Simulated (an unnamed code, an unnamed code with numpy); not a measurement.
```xyz
2
Lattice="0.000 2.179 2.179 2.179 0.000 2.179 2.179 2.179 0.000" Properties=species:S:1:pos:R:3 pbc="T T T" subject="Carriers in SiC (Moissanite 3C)" method="DFT PBE, scalar-relativistic, plane waves, PAW" program="unnamed code and the unnamed code with numpy post-processing" settings_of_one_run="cutoff 420 eV, 10×10×10 k-mesh, Gaussian occupations, smearing width 0.01 eV" cost="4 runs, 4.4 s in all on 4 threads of Arm Neoverse V1, shared host (the runs of this entry)" notes="Semilocal functionals usually give gaps that are too small, and light masses that are too light along with them. The cell is held at the given size, where this functional leaves a pressure of 3.3 GPa; gaps, masses and elastic constants belong to that cell. Without spin–orbit coupling the valence top is threefold; the coupling would split off one band and change the heavy-hole masses." gap="1.359 eV, indirect" valence_band_maximum="Γ" conduction_band_minimum="X" electron_masses_m="0.218, 0.218, 0.631" electron_valleys="3" hole_masses_along_100_from_the_top_branch_down_m="0.595, 0.595, 0.368" hole_masses_along_111_from_the_top_branch_down_m="1.65, 1.65, 0.205" seebeck_coefficient_at_300_k_n_type_1e19_cm_minus3_x_y_z="-250, -250, -250 µV/K" seebeck_coefficient_at_300_k_p_type_1e19_cm_minus3_x_y_z="437, 437, 437 µV/K"
Si    0.000    0.000    0.000
C     3.268    3.268    3.268
```

[Launcher and loader lines and one remark on files are left out of these logs.]

[Logs are printed without paths, hosts, clocks, repeated set-up lines and the standing remarks that a program may print on its own settings, such as how far it seeks lower states.]

[Hosts, paths, dates, database ids (printed as entryN), source tags and the programs' standing remarks are cut or masked in the printed files.]
